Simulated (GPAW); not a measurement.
An input for GPAW 26.7.0 (ZnGeAs2 (I-42d)):

```python
import json
import numpy as np
from gpaw.mpi import world
from ase import Atoms
from gpaw import GPAW, PW, FermiDirac

atoms = Atoms(['Zn', 'Zn', 'Ge', 'Ge', 'As', 'As', 'As', 'As'],
    cell=[[-2.8350000000, 2.8350000000, 5.5750000000],
      [2.8350000000, -2.8350000000, 5.5750000000],
      [2.8350000000, 2.8350000000, -5.5750000000]],
    scaled_positions=[[0.0000000000, 0.0000000000, 0.0000000000],
      [0.7500000000, 0.2500000000, 0.5000000000],
      [0.5000000000, 0.5000000000, 0.0000000000],
      [0.2500000000, 0.7500000000, 0.5000000000],
      [0.3750000000, 0.3890000000, 0.5140000000],
      [0.6110000000, 0.1250000000, 0.9860000000],
      [0.8750000000, 0.8610000000, 0.4860000000],
      [0.1390000000, 0.6250000000, 0.0140000000]],
    pbc=(True, True, True))
calc = GPAW(mode=PW(600),
    xc='LDA',
    kpts={'size': (6, 6, 6), 'gamma': True},
    occupations=FermiDirac(0.001),
    nbands=-10,
    convergence={'density': 1e-6, 'bands': -3},
    maxiter=100,
    txt='gs.txt')
atoms.calc = calc
res = {'energy': atoms.get_potential_energy()}
kpts = calc.get_ibz_k_points()
res['kpts'] = kpts
res['eigenvalues'] = [calc.get_eigenvalues(kpt=k) for k in range(len(kpts))]
res['n_electrons'] = calc.get_number_of_electrons()
calc.write('gs.gpw')

if world.rank == 0:
    with open('result.json', 'w') as f:
        json.dump(res, f, default=lambda x: x.tolist())
```

The database entry behind the starting cell differs from later determinations by our own check (old inner coordinate), so it need not match the best structure at ambient conditions.

```sh
mpirun -n 8 gpaw python run.py
```

**Question.** Estimate wall time and host memory on 8 MPI ranks of Arm Neoverse V2, shared host.

It took 2.2 min; on shared hardware allow 67 s to 4.5 min. Peak host memory was 1.8 GiB.

[Paths, hosts, dates, memory and timing lines, banners, echoed tables and standing remarks are left out of the program output.]

[Logs are printed without paths, hosts, clocks, repeated set-up lines and the standing remarks that a program may print on its own settings, such as how far it seeks lower states.]

[Runs of the session that timed out or met a known fault of the program may be left out.]

[Hosts, paths, dates, database ids (printed as entryN), source tags and the programs' standing remarks are cut or masked in the printed files.]
